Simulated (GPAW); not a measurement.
Records of electronic-structure calculations.

```
! title: Optical response of LiCl
! method: DFT, PBE, plane-wave PAW (GPAW data sets), scalar-relativistic, RPA, optical limit (and 2 further levels or steps)
! program: GPAW 26.7.0
! settings of one run: response mesh 12×12×12, line width 0.15 eV, local field cutoff 60 eV, cutoff 500 eV, RPA kernel
! cost: 3 runs, 27 s in all on 1 thread of Arm Neoverse V2, shared host (the runs of this entry)
! notes: The database entry behind the starting cell differs from later determinations by our own check (0.1 to 0.3 % short, probably kX units). Excitons and phonon-assisted transitions are missing; PBE gaps are as a rule too small, which pulls the onset down and ε∞ up. Distinct maxima of Im ε, read by a parabola through the highest points, lie at 8.02 eV (3.8), 8.69 eV (4.2), 10.94 eV (3.3) and 11.96 eV (3.2).
! electronic dielectric constant ε∞, mean over x, y and z (by symmetry where fewer were run) (RPA): 2.73
! main peak of Im epsilon, first axis: 8.69 eV
CELL_PARAMETERS angstrom
0.00000 2.56477 2.56477
2.56477 0.00000 2.56477
2.56477 2.56477 0.00000
ATOMIC_POSITIONS crystal
Cl 0.50000 0.50000 0.50000
Li 0.00000 0.00000 0.00000
```

[Machine, clock and banner lines and Python warnings are left out of the logs.]

[Logs are printed without paths, hosts, clocks, repeated set-up lines and the standing remarks that a program may print on its own settings, such as how far it seeks lower states.]

[Hosts, paths, dates, database ids (printed as entryN), source tags and the programs' standing remarks are cut or masked in the printed files.]
